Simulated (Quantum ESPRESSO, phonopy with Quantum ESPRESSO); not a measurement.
# AlAs (F-43m): a volume series of phonon spectra, part 6 of 9

Wanted: mode Grüneisen parameters of AlAs and a free-energy fit over volumes.

Measurements to reproduce:
- heat capacity C_P per formula unit 45.8 J/mol/K and bulk modulus 77 GPa near room temperature (given in “High-Throughput Prediction of Finite-Temperature Properties using the Quasi-Harmonic Approximation”, 2016, arXiv:1603.06924)

Quantum ESPRESSO 7.5; DFT PBE+D3(BJ), scalar-relativistic, plane waves, GBRV ultrasoft pseudopotentials.

So far. Step 6 (Zone-centre response): The Born charges sum to zero within 0.073 e; the rest is removed before use. Acoustic frequencies in this log differ from zero by the error of the sum rule, which ph.x does not impose. Step 7 (Forces on a displaced cell): At this level the gap is 1.43 eV on the k-mesh of the self-consistent run, which can miss the band edges.

### Step 9. Lattice dynamics at this volume, V/V0 1

This step: DFT PBE+D3(BJ), scalar-relativistic, plane waves, GBRV ultrasoft pseudopotentials (phonopy with Quantum ESPRESSO 4.10.0 / 7.5).

Elapsed: 40 min, on 4 threads of Arm Neoverse N1, shared host.

Numbers from this step:

```yaml
point_group: -43m
highest_frequency: 395.1 cm⁻¹
debye_temperature_from_the_second_moment: 493 K
lowest_frequency_on_the_path: 0 cm⁻¹
zero_point_energy: 0.08813 eV/cell
gamma_frequencies: 0, 0, 0, 360.1, 360.1, 360.1 cm⁻¹ (negative: imaginary)
```

Phonopy, LO-TO term from ph.x's tensors. The phonon branches at the labelled points (cm⁻¹):

```csv
point,branch 1,branch 2,branch 3,branch 4,branch 5,branch 6
Γ,0,0,0,360,360,394
halfway,79,79,148,345,345,394
X,93,93,218,324,324,384
halfway,94,106,214,325,326,378
U,94,129,203,328,332,366
jump to K,94,129,203,328,332,366
halfway,64,98,155,352,353,375
Γ,0,0,0,360,360,394
halfway,56,56,146,354,354,385
L,72,72,212,346,346,363
halfway,90,118,201,335,349,353
W,115,121,198,326,346,350
halfway,104,106,210,325,330,372
X,93,93,218,324,324,384
```

The phonon branches as a text plot (rows in cm⁻¹):

```
    387 |**************          **************                **
    370 |              ****     *              ***           **
    354 |*****             ********************** ***********
    337 |     *****      *****                   *******   ***
    321 |          ********                             *********
    305 |
    288 |
    272 |
    255 |
    239 |
    222 |            **                                        **
    206 |         ***  ****                     ******** ******
    189 |                  ***                 *        *
    173 |       **            **             **
    156 |                       *
    140 |     **           *                *
    123 |                ** **** **                   *******
    107 |    *         **                  *         *  *******
     91 |       **************  *  **               ****       **
     74 |  ** **              ** **      **    ******
     58 |    *                  *  **       ***
     41 | ***                    *****  *  *
     25 | *                          *   **
      8 |*                            ***
         Γ           X  U|K            Γ         L        W     X
```

Harmonic. Thermo, by row:

```csv
T (K),F_vib (meV/atom),S (J/mol-atom/K),C_V (J/mol-atom/K)
0,44.07,0,0
50,43.64,2.777,5.505
100,40.72,8.553,11.63
150,34.81,14.2,16.22
200,26.1,19.3,19.11
250,14.92,23.77,20.86
300,1.57,27.67,21.96
350,-13.69,31.12,22.68
400,-30.62,34.18,23.17
450,-49.05,36.93,23.52
500,-68.85,39.42,23.78
550,-89.87,41.7,23.97
600,-112,43.79,24.12
650,-135.2,45.73,24.24
700,-159.4,47.53,24.34
750,-184.5,49.21,24.41
800,-210.4,50.78,24.47
850,-237.1,52.27,24.53
900,-264.5,53.67,24.57
950,-292.7,55,24.61
1000,-321.5,56.27,24.64
```

Phonopy on the run's constants, 17x17x17 mesh, Gaussian sigma 3.0 cm⁻¹. Table of modes by wavenumber; read off at these points; values in 1/cm⁻¹/cell:

```csv
wavenumber (cm⁻¹),Al,As
-10.0,0,0
0.0,2.0e-5,5.7e-5
10.0,2.8e-5,7.9e-5
20.0,1.7e-4,4.7e-4
30.0,4.2e-4,0.00120
40.0,6.8e-4,0.00195
50.0,0.00127,0.00367
60.0,0.00221,0.00646
70.0,0.00488,0.0142
80.0,0.00791,0.0230
90.0,0.0119,0.0335
92.0,0.0127,0.0354
100.0,0.00916,0.0256
110.0,0.00527,0.0152
120.0,0.00503,0.0141
130.0,0.00420,0.0120
140.0,7.8e-4,0.00310
150.0,6.1e-4,0.00306
160.0,6.6e-4,0.00374
170.0,8.5e-4,0.00566
180.0,9.9e-4,0.00828
190.0,0.00123,0.0167
200.0,0.00129,0.0373
210.0,2.5e-4,0.0104
220.0,3.5e-6,7.6e-4
230.0,0,0
240.0,0,0
250.0,0,0
260.0,0,0
270.0,0,0
280.0,0,0
290.0,0,0
300.0,0,0
310.0,0,0
320.0,0.00241,0.00100
330.0,0.0354,0.0123
340.0,0.0471,0.0142
347.2,0.0686,0.0205
350.0,0.0665,0.0198
360.0,0.0360,0.00612
370.0,0.0209,0.00199
380.0,0.0181,0.00203
390.0,0.0123,0.00259
400.0,6.7e-4,1.8e-4
410.0,0,0
```

No LO-TO term. The modes at Γ (shares of kinetic energy by element, %):

```csv
mode,frequency (cm⁻¹),symmetry,Al %,As %
1,0.0,T2,26,74
2,0.0,T2,26,74
3,0.0,T2,26,74
4,360.1,T2,74,26
5,360.1,T2,74,26
6,360.1,T2,74,26
```

Displacements in mode 6 (360.1 cm⁻¹), the largest set to 1:
```
Al1  1.00  0.00  0.00
As2 -0.36  0.00  0.00
```

No mode is imaginary beyond numerical noise along the path.

The time given is that of the 2 pw.x runs on displaced cells behind this step.

The supercell is 9.8 Å across at its narrowest and was not tested against a larger one: only its own wavevectors are exact, and acoustic branches between them, with the entropy at low temperature, can be off.

### Step 10. Ground state at this cell, V/V0 1.015

A tight ground state at this cell gives the energy of this member; its pressure is the stress at this cutoff, which can carry an offset from the finite basis.

This step: DFT PBE+D3(BJ), scalar-relativistic, plane waves, GBRV ultrasoft pseudopotentials (Quantum ESPRESSO 7.5).

System of this step: AlAs. Symmetry: F-43m, No. 216, cubic system. The conventional cell has a = 5.698 Å, b = 5.698 Å, c = 5.698 Å, α = 90.00°, β = 90.00°, γ = 90.00°. Al has 4 As at 2.47 Å nearest. Nearest to As lie 4 Al at 2.47 Å. Farther neighbours are not listed.

Input file scf.in:

```
&control
   calculation = 'scf'
   prefix = 'x'
   outdir = './tmp'
   pseudo_dir = './pseudo'
   tprnfor = .true.
   tstress = .true.
/
&system
   ibrav = 0
   nat = 2
   ntyp = 2
   ecutwfc = 40.0
   ecutrho = 240.0
   occupations = 'fixed'
   nbnd = 6
   vdw_corr = 'grimme-d3'
   dftd3_version = 4
   dftd3_threebody = .false.
/
&electrons
   conv_thr = 1.0d-12
   mixing_beta = 0.7
   electron_maxstep = 100
/
ATOMIC_SPECIES
 Al     26.9815  Al.upf
 As     74.9216  As.upf
CELL_PARAMETERS angstrom
     0.000000000    2.849229360    2.849229360
     2.849229360    0.000000000    2.849229360
     2.849229360    2.849229360    0.000000000
ATOMIC_POSITIONS crystal
 Al     0.000000000   0.000000000   0.000000000
 As     0.250000000   0.250000000   0.250000000
K_POINTS automatic
 8 8 8 0 0 0
```

Started as:

```bash
OMP_NUM_THREADS=1 mpirun -n 4 pw.x -nk 4 -in scf.in > scf.out
```

What it wrote:

```text
[banner, memory and clock lines left out]
Program PWSCF v.7.5

     Message from routine setup:
     using ibrav=0 with symmetry is DISCOURAGED, use correct ibrav instead

     G-vector sticks info

     bravais-lattice index     =            0
     lattice parameter (alat)  =       7.6145  a.u.
     unit-cell volume          =     312.1827 (a.u.)^3
     number of atoms/cell      =            2
     number of atomic types    =            2
     number of electrons       =         8.00
[...]
atom    2 type  2   force =     0.00000000    0.00000000    0.00000000

     Total force =     0.000000     Total SCF correction =     0.000000

     Computing stress (Cartesian axis) and pressure

          total   stress  (Ry/bohr**3)                   (kbar)     P=      -10.53
[...]
0.00000000  -0.00007160  -0.00000000            0.00      -10.53       -0.00
  -0.00000000  -0.00000000  -0.00007160           -0.00       -0.00      -10.53

     XML data file, charge density, pseudopotentials, collected wavefunctions
[key lines of the parts left out:]
!    total energy              =     -47.09666482 Ry
convergence has been achieved in  11 iterations
```

Run time: 4.4 s. Hardware: 4 MPI ranks; 17 s of CPU time.

At this level the gap is 1.46 eV on the k-mesh of the self-consistent run, which can miss the band edges.

### Step 11. Ph1.015 field d3hess

Input file d3hess.in:

```
&input
   prefix = 'x'
   outdir = './tmp'
   step = 0.001
/
```

Started as:

```bash
d3hess.x -in d3hess.in > d3hess.out
```

What it wrote:

```text
[banner, memory and clock lines left out]
Program d3hess v.7.5

     ./tmp/x.save/

     IMPORTANT: XC functional enforced from input :
     Exchange-correlation= PBE
                           (   1   4   3   4   0   0   0)
     Any further DFT definition will be discarded
     Please, verify this is what you really want

     G-vector sticks info

     Differentiation step:           0.001000000000
     DFT-D3 version:    4
     DFT-D3 threebody: F
     Using a general (and memory consuming) algorithm for any q

 |G(force)| =   1.0092580872730253E-002  supercell gradient
[...]
|H(unit cell)| =   7.2190609482932472E-008
[...]
|H(unit cell)| =   7.2190609476740727E-008
     Displacement step:    2   3  -1

 |G(force)| =   1.0092968020960238E-002  supercell gradient
 |G(force)| =   3.0662939158466006E-008  supercell gradient for atoms in the unit cell
 |G(force)| =   3.0662939158466006E-008  unit cell gradient
     Displacement step:    2   3   1

 |G(force)| =   1.0092243899565775E-002  supercell gradient
 |G(force)| =   5.2370893927689405E-008  supercell gradient for atoms in the unit cell
 |G(force)| =   5.2370893927689405E-008  unit cell gradient
 |H(unit cell)| =   7.2190609482831463E-008

     Writing Hessian on file: ./tmp/x.hess
```

The job ended after 2.5 s (1 thread).

### Step 12. Zone-centre response

In a polar crystal the Born charges and ε∞ give the long-range dipole term that a finite supercell misses. They are those of this k-mesh and were not tested on a denser one; where the gap is small they converge slowly, and the LO modes with them.

Input file ph.in:

```
phonons
&inputph
   prefix = 'x'
   outdir = './tmp'
   fildyn = 'x.dyn'
   tr2_ph = 1.0d-18
   epsil = .true.
/
0.000000000 0.000000000 0.000000000
```

scf.in is that of step 10.

Started as:

```bash
OMP_NUM_THREADS=1 mpirun -n 4 ph.x -nk 4 -in ph.in > ph.out
```

What it wrote:

```text
[banner, memory and clock lines left out]
Program PHONON v.7.5

     ./tmp/x.save/

     IMPORTANT: XC functional enforced from input :
     Exchange-correlation= PBE
                           (   1   4   3   4   0   0   0)
     Any further DFT definition will be discarded
     Please, verify this is what you really want

     G-vector sticks info

     Reading collected, re-writing distributed wavefunctions in ./tmp/

     Number and degeneracy of irreps per q-point
       N         xq(1)         xq(2)         xq(3)   N irreps
[...]
freq (    1) =      -0.108738 [THz] =      -3.627102 [cm-1]
     freq (    2) =      -0.108738 [THz] =      -3.627102 [cm-1]
     freq (    3) =      -0.108738 [THz] =      -3.627102 [cm-1]
     freq (    4) =      10.605621 [THz] =     353.765435 [cm-1]
     freq (    5) =      10.605621 [THz] =     353.765435 [cm-1]
     freq (    6) =      10.605621 [THz] =     353.765435 [cm-1]
 **************************************************************************

     Mode symmetry, T_d (-43m)  point group:

     freq (   1-   3) =         -3.6  [cm-1]   --> T_2  G_15 P_4   I+R
     freq (   4-   6) =        353.8  [cm-1]   --> T_2  G_15 P_4   I+R
```

Wall time 47 s (4 MPI ranks); 3.1 min of CPU time.

The Born charges sum to zero within 0.075 e; the rest is removed before use. Acoustic frequencies in this log differ from zero by the error of the sum rule, which ph.x does not impose.

### Step 13. Forces on a displaced cell

One atom (for the harmonic constants) or a pair of atoms (for the cubic ones) is moved by a few hundredths of an ångström; the forces on all atoms give a column of force constants. The threshold is tight because the forces are small.

System of this step: AlAs. The cell holds 54 atoms: 27 Al and 27 As. Cell: a = 12.088 Å, b = 12.088 Å, c = 12.088 Å, α = 60.0°, β = 60.0°, γ = 60.0°. It derives from AlAs, repeated 3×3×3.

Input file disp-00001.in:

```
&control
   calculation = 'scf'
   prefix = 'x'
   outdir = './tmp'
   pseudo_dir = './pseudo'
   tprnfor = .true.
   disk_io = 'none'
/
&system
   ibrav = 0
   nat = 54
   ntyp = 2
   ecutwfc = 40.0
   ecutrho = 240.0
   occupations = 'fixed'
   nbnd = 110
   vdw_corr = 'grimme-d3'
   dftd3_version = 4
   dftd3_threebody = .false.
/
&electrons
   conv_thr = 1.0d-11
   mixing_beta = 0.7
   electron_maxstep = 100
/
ATOMIC_SPECIES
 Al     26.9815  Al.upf
 As     74.9216  As.upf
CELL_PARAMETERS angstrom
     0.000000000    8.547688080    8.547688080
     8.547688080    0.000000000    8.547688080
     8.547688080    8.547688080    0.000000000
ATOMIC_POSITIONS crystal
 Al     0.001654498   0.000000000   0.000000000
 Al     0.333333333   0.000000000   0.000000000
 Al     0.666666667   0.000000000   0.000000000
 Al     0.000000000   0.333333333   0.000000000
 Al     0.333333333   0.333333333   0.000000000
 Al     0.666666667   0.333333333   0.000000000
 Al     0.000000000   0.666666667   0.000000000
 Al     0.333333333   0.666666667   0.000000000
 Al     0.666666667   0.666666667   0.000000000
 Al     0.000000000   0.000000000   0.333333333
 Al     0.333333333   0.000000000   0.333333333
 Al     0.666666667   0.000000000   0.333333333
 Al     0.000000000   0.333333333   0.333333333
 Al     0.333333333   0.333333333   0.333333333
 Al     0.666666667   0.333333333   0.333333333
 Al     0.000000000   0.666666667   0.333333333
 Al     0.333333333   0.666666667   0.333333333
 Al     0.666666667   0.666666667   0.333333333
 Al     0.000000000   0.000000000   0.666666667
 Al     0.333333333   0.000000000   0.666666667
 Al     0.666666667   0.000000000   0.666666667
 Al     0.000000000   0.333333333   0.666666667
 Al     0.333333333   0.333333333   0.666666667
 Al     0.666666667   0.333333333   0.666666667
 Al     0.000000000   0.666666667   0.666666667
 Al     0.333333333   0.666666667   0.666666667
 Al     0.666666667   0.666666667   0.666666667
 As     0.083333333   0.083333333   0.083333333
 As     0.416666667   0.083333333   0.083333333
 As     0.750000000   0.083333333   0.083333333
 As     0.083333333   0.416666667   0.083333333
 As     0.416666667   0.416666667   0.083333333
 As     0.750000000   0.416666667   0.083333333
 As     0.083333333   0.750000000   0.083333333
 As     0.416666667   0.750000000   0.083333333
 As     0.750000000   0.750000000   0.083333333
 As     0.083333333   0.083333333   0.416666667
 As     0.416666667   0.083333333   0.416666667
 As     0.750000000   0.083333333   0.416666667
 As     0.083333333   0.416666667   0.416666667
 As     0.416666667   0.416666667   0.416666667
 As     0.750000000   0.416666667   0.416666667
 As     0.083333333   0.750000000   0.416666667
 As     0.416666667   0.750000000   0.416666667
 As     0.750000000   0.750000000   0.416666667
 As     0.083333333   0.083333333   0.750000000
 As     0.416666667   0.083333333   0.750000000
 As     0.750000000   0.083333333   0.750000000
 As     0.083333333   0.416666667   0.750000000
 As     0.416666667   0.416666667   0.750000000
 As     0.750000000   0.416666667   0.750000000
 As     0.083333333   0.750000000   0.750000000
 As     0.416666667   0.750000000   0.750000000
 As     0.750000000   0.750000000   0.750000000
K_POINTS automatic
 2 2 2 0 0 0
```

Started as:

```bash
OMP_NUM_THREADS=1 mpirun -n 2 pw.x -nk 2 -in disp-00001.in > disp-00001.out
```

What it wrote:

```text
[banner, memory and clock lines left out]
Program PWSCF v.7.5

     Message from routine setup:
     using ibrav=0 with symmetry is DISCOURAGED, use correct ibrav instead

     G-vector sticks info

     bravais-lattice index     =            0
     lattice parameter (alat)  =      22.8435  a.u.
     unit-cell volume          =    8428.9328 (a.u.)^3
     number of atoms/cell      =           54
     number of atomic types    =            2
     number of electrons       =       216.00
[...]
atom    1 type  1   force =    -0.00019277   -0.00533467   -0.00533467
     atom    2 type  1   force =    -0.00014235    0.00032577    0.00032577
     atom    3 type  1   force =     0.00014657    0.00032077    0.00032077
[...]
atom   53 type  2   force =     0.00002586    0.00001173    0.00001173
     atom   54 type  2   force =     0.00000007   -0.00001159   -0.00001159

     Total force =     0.009293     Total SCF correction =     0.000001
     Message from routine punch:
     Nothing written, as per user request (disk_io='none')
[key lines of the parts left out:]
!    total energy              =   -1271.58890168 Ry
convergence has been achieved in  18 iterations
```

Elapsed: 40 min, on 2 MPI ranks.

### Step 14. Phonons, V/V0 1.015

This step: DFT PBE+D3(BJ), scalar-relativistic, plane waves, GBRV ultrasoft pseudopotentials (phonopy with Quantum ESPRESSO 4.10.0 / 7.5).

The job ended after 40 min (4 threads).

No mode is imaginary beyond numerical noise along the path. The highest zone-centre mode (no LO–TO term) moved by -1.7 % for a volume change of +1.5 %.

The time given is that of the 2 pw.x runs on displaced cells behind this step.

### Step 15. Ground state at this cell, V/V0 0.985

A tight ground state at this cell gives the energy of this member; its pressure is the stress at this cutoff, which can carry an offset from the finite basis.

This step: DFT PBE+D3(BJ), scalar-relativistic, plane waves, GBRV ultrasoft pseudopotentials (Quantum ESPRESSO 7.5).

System of this step: AlAs. It takes space group F-43m (No. 216, cubic). Conventional cell: a = 5.642 Å, b = 5.642 Å, c = 5.642 Å, α = 90.00°, β = 90.00°, γ = 90.00°. Nearest to Al lie 4 As at 2.44 Å. Nearest to As lie 4 Al at 2.44 Å. Farther neighbours are not listed.

Changes to scf.in since step 12:

```diff
@@ -29,5 +29,5 @@
 CELL_PARAMETERS angstrom
-     0.000000000    2.849229360    2.849229360
-     2.849229360    0.000000000    2.849229360
-     2.849229360    2.849229360    0.000000000
+     0.000000000    2.820876938    2.820876938
+     2.820876938    0.000000000    2.820876938
+     2.820876938    2.820876938    0.000000000
 ATOMIC_POSITIONS crystal
```

Started as:

```bash
OMP_NUM_THREADS=1 mpirun -n 4 pw.x -nk 4 -in scf.in > scf.out
```

What it wrote:

```text
[banner, memory and clock lines left out]
Program PWSCF v.7.5

     Message from routine setup:
     using ibrav=0 with symmetry is DISCOURAGED, use correct ibrav instead

     G-vector sticks info

     bravais-lattice index     =            0
     lattice parameter (alat)  =       7.5387  a.u.
     unit-cell volume          =     302.9556 (a.u.)^3
     number of atoms/cell      =            2
     number of atomic types    =            2
     number of electrons       =         8.00
[...]
atom    2 type  2   force =     0.00000000    0.00000000    0.00000000

     Total force =     0.000000     Total SCF correction =     0.000000

     Computing stress (Cartesian axis) and pressure

          total   stress  (Ry/bohr**3)                   (kbar)     P=       11.42
[...]
0.00000000   0.00007762  -0.00000000            0.00       11.42       -0.00
   0.00000000  -0.00000000   0.00007762            0.00       -0.00       11.42

     XML data file, charge density, pseudopotentials, collected wavefunctions
[key lines of the parts left out:]
!    total energy              =     -47.09664515 Ry
convergence has been achieved in  11 iterations
```

Wall time 4.4 s (4 MPI ranks); 17 s of CPU time.

The run ends at a pressure of 1.14 GPa.

### Step 16. Ph0.985 field d3hess

d3hess.in is that of step 11.

Started as:

```bash
d3hess.x -in d3hess.in > d3hess.out
```

What it wrote:

```text
[banner, memory and clock lines left out]
Program d3hess v.7.5

     ./tmp/x.save/

     IMPORTANT: XC functional enforced from input :
     Exchange-correlation= PBE
                           (   1   4   3   4   0   0   0)
     Any further DFT definition will be discarded
     Please, verify this is what you really want

     G-vector sticks info

     Differentiation step:           0.001000000000
     DFT-D3 version:    4
     DFT-D3 threebody: F
     Using a general (and memory consuming) algorithm for any q

 |G(force)| =   1.0405443649431736E-002  supercell gradient
[...]
|H(unit cell)| =   1.1017729977471967E-007
[...]
|H(unit cell)| =   1.1017729977771315E-007
     Displacement step:    2   3  -1

 |G(force)| =   1.0405861098470139E-002  supercell gradient
 |G(force)| =   4.9330214612359631E-008  supercell gradient for atoms in the unit cell
 |G(force)| =   4.9330214612359631E-008  unit cell gradient
     Displacement step:    2   3   1

 |G(force)| =   1.0405113034150671E-002  supercell gradient
 |G(force)| =   7.2342977153305324E-008  supercell gradient for atoms in the unit cell
 |G(force)| =   7.2342977153305324E-008  unit cell gradient
 |H(unit cell)| =   1.1017729977473651E-007

     Writing Hessian on file: ./tmp/x.hess
```

Run time: 2.5 s. Hardware: 1 thread.

(Part 6 of 9 ends here.)

[Logs are printed without paths, hosts, clocks, repeated set-up lines and the standing remarks that a program may print on its own settings, such as how far it seeks lower states.]

[Hosts, paths, dates, database ids (printed as entryN), source tags and the programs' standing remarks are cut or masked in the printed files.]

[A step with changed settings may run another functional than the one named; its input shows which.]

[Of the runs on displaced cells, only some may be shown.]
